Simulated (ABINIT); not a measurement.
An input for ABINIT 10.8.3 (TlBr (Pm-3m)):

```
acell 3*1.0 Angstrom
rprim 
  3.980000000000 0.000000000000 0.000000000000
  0.000000000000 3.980000000000 0.000000000000
  0.000000000000 0.000000000000 3.980000000000
ntypat 2
znucl 81 35
natom 2
typat 1 2
xred 
  0.000000000000 0.000000000000 0.000000000000
  0.500000000000 0.500000000000 0.500000000000
pp_dirpath "pseudos"
pseudos "Tl.upf, Br.upf"
ecut 34
ngkpt 4 4 4
nshiftk 1
shiftk 0 0 0
kptopt 1
chksymbreak 0
istwfk *1
occopt 1
irdwfk 1
optdriver 3
nband 1164
ecuteps 16
inclvkb 2
awtr 1
symchi 1
indata_prefix "in"
outdata_prefix "out"
tmpdata_prefix "tmp"
```

```sh
OMP_NUM_THREADS=1 mpirun -n 8 abinit run.abi > log
```

Question: Estimate wall time and host memory on 8 MPI ranks of Intel Xeon 6975P-C (Granite Rapids), shared host.

It took 37 min; on shared hardware allow 18 min to 73 min. Peak host memory was 13 GiB.

[Paths, hosts, dates, memory and timing lines, banners, echoed tables and standing remarks are left out of the program output.]

[Logs are printed without paths, hosts, clocks, repeated set-up lines and the standing remarks that a program may print on its own settings, such as how far it seeks lower states.]

[Runs of the session that timed out or met a known fault of the program may be left out.]

[Hosts, paths, dates, database ids (printed as entryN), source tags and the programs' standing remarks are cut or masked in the printed files.]

[G0W0 gaps are taken among the corrected bands and points alone; a level outside them can change the order at an edge.]

[Where the unnamed code stands beside ABINIT at settings called matched, ABINIT's density can come from a denser mesh and the files from another edition; pairs whose starting gaps differed by over 0.03 eV were left out, so agreement reads better than it is.]
